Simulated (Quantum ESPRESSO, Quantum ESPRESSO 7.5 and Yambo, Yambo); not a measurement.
# A GW chain in Yambo: WSeS (2H monolayer (Janus))

Aim: the G0W0 gap of WSeS (2H monolayer (Janus)) on PBE, step by step.

Method: PBE and many-body steps on it, plane waves, in Quantum ESPRESSO 7.5 and Yambo 5.3.0.

**What was measured.**

- Gap 1.84 eV: optical gap, neutral exciton emission from PL; photoluminescence; 300 K; monolayer (non-encapsulated monolayer on SiO2/Si) (“The Defects Genome of 2D Janus Transition Metal Dichalcogenides”, 2024, arxiv:2403.06165).

Report form: the programs' logs are mostly left out.

### 1. The starting structure

The cell holds 3 atoms: 1 W, 1 S and 1 Se. Its edges and angles: a = 3.253 Å, b = 3.253 Å, c = 16.000 Å, α = 90.0°, β = 90.0°, γ = 120.0°. Vacuum lies along c.

The structure was relaxed with PBE. The runs that relaxed it are not among those shown. Spin-orbit coupling is left out unless a step names it.

### 2. Ground state

This step: Quantum ESPRESSO 7.5; DFT, PBE, plane waves, norm-conserving pseudopotentials.

The ground-state density comes first.

The input, pw.in:

```
&control
  calculation = 'scf'
  prefix = 'x'
  outdir = 'o'
  pseudo_dir = 'pseudo'
/
&system
  ibrav = 0
  nat = 3
  ntyp = 3
  ecutwfc = 104.0
  nbnd = 27
  force_symmorphic = .true.
/
&electrons
  conv_thr = 1e-10
  electron_maxstep = 80
  mixing_beta = 0.5
/
ATOMIC_SPECIES
  W 183.84 W.upf
  S 32.06 S.upf
  Se 78.971 Se.upf
CELL_PARAMETERS angstrom
  3.2527332703 -0.0000000001 0.0000000000
  -1.6263666351 2.8169496438 0.0000000000
  0.0000000000 0.0000000000 16.0000000000
ATOMIC_POSITIONS crystal
  W 0.3333333333 0.6666666667 0.5036869170
  S 0.6666666667 0.3333333333 0.5997416528
  Se 0.6666666667 0.3333333333 0.3965714302
K_POINTS automatic
  12 12 1 0 0 0
```

Started as:

```
> OMP_NUM_THREADS=1 mpirun -n 8 pw.x -nk 8 -in pw.in > pw.out
```

The job ended after 24 s (8 MPI ranks of Arm Neoverse V2, shared host; peak memory 1.4 GiB).

Numbers from this step:

```yaml
total_energy: -11571.0337 eV
gap: 1.695 eV
k_of_the_valence_top: 0.3333, 0.3333, 0
k_of_the_conduction_bottom: 0.3333, 0.3333, 0
least_direct_gap: 1.695 eV
```

The gap is direct, at (0.333, 0.333, 0.000).

### 3. Bands along the symmetry lines

Levels along a band path, at the cheap level, show where the edges lie and whether the meshes to come will hold them.

The input, pw.in:

```
&control
  calculation = 'bands'
  prefix = 'x'
  outdir = 'o'
  pseudo_dir = 'pseudo'
/
&system
  ibrav = 0
  nat = 3
  ntyp = 3
  ecutwfc = 104.0
  nbnd = 28
  force_symmorphic = .true.
/
&electrons
  conv_thr = 1e-9
  electron_maxstep = 80
  diago_full_acc = .true.
  diago_thr_init = 5e-6
/
ATOMIC_SPECIES
  W 183.84 W.upf
  S 32.06 S.upf
  Se 78.971 Se.upf
CELL_PARAMETERS angstrom
  3.2527332703 -0.0000000001 0.0000000000
  -1.6263666351 2.8169496438 0.0000000000
  0.0000000000 0.0000000000 16.0000000000
ATOMIC_POSITIONS crystal
  W 0.3333333333 0.6666666667 0.5036869170
  S 0.6666666667 0.3333333333 0.5997416528
  Se 0.6666666667 0.3333333333 0.3965714302
K_POINTS crystal
  25
  0.00000000 0.00000000 0.00000000 1
  0.06250000 0.00000000 0.00000000 1
  0.12500000 0.00000000 0.00000000 1
  0.18750000 0.00000000 0.00000000 1
  0.25000000 0.00000000 0.00000000 1
  0.31250000 0.00000000 0.00000000 1
  0.37500000 0.00000000 0.00000000 1
  0.43750000 0.00000000 0.00000000 1
  0.50000000 0.00000000 0.00000000 1
  0.47916667 0.04166667 0.00000000 1
  0.45833333 0.08333333 0.00000000 1
  0.43750000 0.12500000 0.00000000 1
  0.41666666 0.16666666 0.00000000 1
  0.39583333 0.20833333 0.00000000 1
  0.37500000 0.25000000 0.00000000 1
  0.35416666 0.29166666 0.00000000 1
  0.33333333 0.33333333 0.00000000 1
  0.29166666 0.29166666 0.00000000 1
  0.25000000 0.25000000 0.00000000 1
  0.20833333 0.20833333 0.00000000 1
  0.16666666 0.16666666 0.00000000 1
  0.12500000 0.12500000 0.00000000 1
  0.08333333 0.08333333 0.00000000 1
  0.04166667 0.04166667 0.00000000 1
  0.00000000 0.00000000 0.00000000 1
```

Run time: 8.9 s. Hardware: 8 MPI ranks; peak memory 1.1 GiB.

Numbers from this step:

```
gap                        : 1.695 eV
k of the valence top       : 0.3333, 0.3333, 0
k of the conduction bottom : 0.3333, 0.3333, 0
least direct gap           : 1.695 eV
```

The gap is 1.695 eV, as in the run before at this level.

Electronic bands along the path, in eV, zero at the top of the highest filled band:

```csv
point,band 19,band 20,band 21,band 22,band 23,band 24,band 25,band 26
Γ,-2.21,-1.27,-1.27,-0.07,2.90,2.90,3.13,3.13
halfway,-2.59,-1.71,-1.61,-0.79,2.06,2.48,3.05,4.00
M,-3.19,-2.12,-1.03,-0.90,2.61,2.95,3.82,4.53
halfway,-3.34,-2.70,-2.12,-0.36,2.31,3.23,3.63,4.44
K,-3.79,-3.24,-2.32,0.00,1.70,3.10,3.74,5.17
halfway,-3.27,-2.07,-1.42,-0.70,1.82,2.57,2.89,4.35
Γ,-2.21,-1.27,-1.27,-0.07,2.90,2.90,3.13,3.13
```

### 4. Empty states on the mesh, 9×9×1 mesh, 306 bands

The sums over transitions need many empty states on a uniform mesh; this step solves for them.

The input, pw.in:

```
&control
  calculation = 'nscf'
  prefix = 'x'
  outdir = 'o'
  pseudo_dir = 'pseudo'
/
&system
  ibrav = 0
  nat = 3
  ntyp = 3
  ecutwfc = 104.0
  nbnd = 306
  force_symmorphic = .true.
/
&electrons
  conv_thr = 1e-9
  electron_maxstep = 80
  diago_full_acc = .true.
  diago_thr_init = 5e-6
/
ATOMIC_SPECIES
  W 183.84 W.upf
  S 32.06 S.upf
  Se 78.971 Se.upf
CELL_PARAMETERS angstrom
  3.2527332703 -0.0000000001 0.0000000000
  -1.6263666351 2.8169496438 0.0000000000
  0.0000000000 0.0000000000 16.0000000000
ATOMIC_POSITIONS crystal
  W 0.3333333333 0.6666666667 0.5036869170
  S 0.6666666667 0.3333333333 0.5997416528
  Se 0.6666666667 0.3333333333 0.3965714302
K_POINTS automatic
  9 9 1 0 0 0
```

Started as:

```
> OMP_NUM_THREADS=1 mpirun -n 8 pw.x -nk 4 -in pw.in > pw.out
```

It took 1.9 min on 8 MPI ranks; peak memory 2.3 GiB; 15 min of CPU time.

This step gave:

| Property | Result |
| --- | --- |
| gap | 1.695 eV |
| k of the valence top | 0.3333, 0.3333, 0 |
| k of the conduction bottom | 0.3333, 0.3333, 0 |
| least direct gap | 1.695 eV |
| k points computed | 12 |
| lowest point of the top converged band, above the valence top | 85.7054 eV |

On this mesh the gap is 1.695 eV.

### 5. Conversion and set-up

This step: Yambo 5.3.0; conversion and set-up on PBE, plane waves, norm-conserving pseudopotentials.

The states are converted to the many-body program's format and the q mesh is built.

Started as:

```
> (cd o/x.save; p2y > p2y.log; mv SAVE ../..); yambo > setup.log
```

### 6. Screening and self-energy, 9×9×1 mesh, 154 bands, screening to 142.9 eV

Now the one-shot GW correction: screening in the RPA, then the self-energy of the levels asked for.

This step: G0W0 on PBE, plane waves, norm-conserving pseudopotentials.

The input, gw2.in:

```
HF_and_locXC
gw0
dyson
ppa
em1d
rim_cut
rim_w
RandQpts= 3000000
RandGvec= 100 RL
CUTGeo= "slab z"
RandGvecW= 9 RL
EXXRLvcs= 104 Ry
VXCRLvcs= 416 Ry
Chimod= "HARTREE"
% BndsRnXp
 1 | 154 |
%
NGsBlkXp= 10.5 Ry
% LongDrXp
 1 | 1 | 0 |
%
% GbndRnge
 1 | 154 |
%
DysSolver= "n"
ExtendOut
PPAPntXp= 27.21138 eV
% QPkrange
 12 | 12 | 21 | 24 |
 1 | 1 | 21 | 24 |
%
```

Started as:

```
> OMP_NUM_THREADS=1 mpirun -n 8 yambo -F gw2.in -J gw2 -C gw2 > gw2.log
```

This step gave:

- G0W0 gap on the points computed: 2.662 eV
- starting gap on the mesh: 1.695 eV
- k of the valence top: 0.3333, 0.3333, 0
- k of the conduction bottom: 0.3333, 0.3333, 0
- least direct G0W0 gap on the computed points: 2.662 eV
- Z at the valence top: 0.7630
- Z at the conduction bottom: 0.7601

The gap on the mesh goes from 1.70 eV to 2.66 eV, a correction of +0.97 eV.

Limits: finite bands, cutoff and mesh; no spin-orbit coupling. v1 is the top filled band, c1 the lowest empty one. Levels before and after the correction, in eV, zero at the valence-band top of each column:

```csv
,conduction bottom,valence top
Kohn-Sham,1.70,0.00
G0W0,2.66,0.00
```

```csv
,level,energy (eV)
Kohn-Sham,(0.333 0.333 0) v2,-2.315
Kohn-Sham,(0.333 0.333 0) v1,0.000
Kohn-Sham,(0.333 0.333 0) c1,1.695
Kohn-Sham,(0.333 0.333 0) c2,3.098
G0W0,(0.333 0.333 0) v2,-2.802
G0W0,(0.333 0.333 0) v1,0.000
G0W0,(0.333 0.333 0) c1,2.662
G0W0,(0.333 0.333 0) c2,4.006
```

### 7. Where the time went

Times are wall times on the hardware named with each run, good to a factor of about two.

```csv
step,time,memory (GiB)
ground state,24 s,1.4
bands along the symmetry lines,8.9 s,1.1
empty states on the mesh,1.9 min,2.3
```

### 8. What came out

```json
{
 "PBE gap": "1.70 eV, direct",
 "G0W0 gap on the mesh": "2.66 eV",
 "GW settings": "9×9×1 mesh, 154 bands, screening to 142.9 eV, Godby-Needs plasmon pole",
 "known limits": "not at the basis limit; no spin-orbit coupling"
}
```

**Reading.** G0W0 moves the gap on the mesh from 1.70 eV to 2.66 eV (+0.97 eV), with Z of 0.76 and 0.76 at the edges. Only 2 of the mesh's irreducible points were corrected, so a valley elsewhere could overtake. The dearest step here is «screening and self-energy». Against experiment, by G0W0@PBE: the direct gap of 2.66 eV lies +0.82 eV from the measured 1.84 eV (exciton, 300 K, 2024). An exciton line or allowed optical edge lies below the quasiparticle gap by the binding energy; a forbidden edge can push the onset above it. The computed sheet is free-standing; a substrate or cover screens it further and lowers both gap and binding, while the exciton line moves little. The calculation has static nuclei and no excitons; a measured gap holds zero-point and thermal motion, which mostly lowers it. A miss this large is more than these effects usually give: the weak screening of a free sheet binds excitons tightly, and optical edges lie far under the quasiparticle gap. With atoms this heavy the missing spin-orbit coupling can matter too. Bands and cutoff are finite, so the gap is not at the basis limit. The miss can reach some tenths of an eV and take either sign; the mesh is an error of its own. In the G0W0 run levels were corrected at 2 k points alone, so a gap called «on the mesh» is the least over those, and an edge elsewhere would be missed.

[Paths, hosts, dates, memory and timing lines, banners, echoed tables and standing remarks are left out of the program output.]

[Logs are printed without paths, hosts, clocks, repeated set-up lines and the standing remarks that a program may print on its own settings, such as how far it seeks lower states.]

[Runs of the session that timed out or met a known fault of the program may be left out.]

[Hosts, paths, dates, database ids (printed as entryN), source tags and the programs' standing remarks are cut or masked in the printed files.]
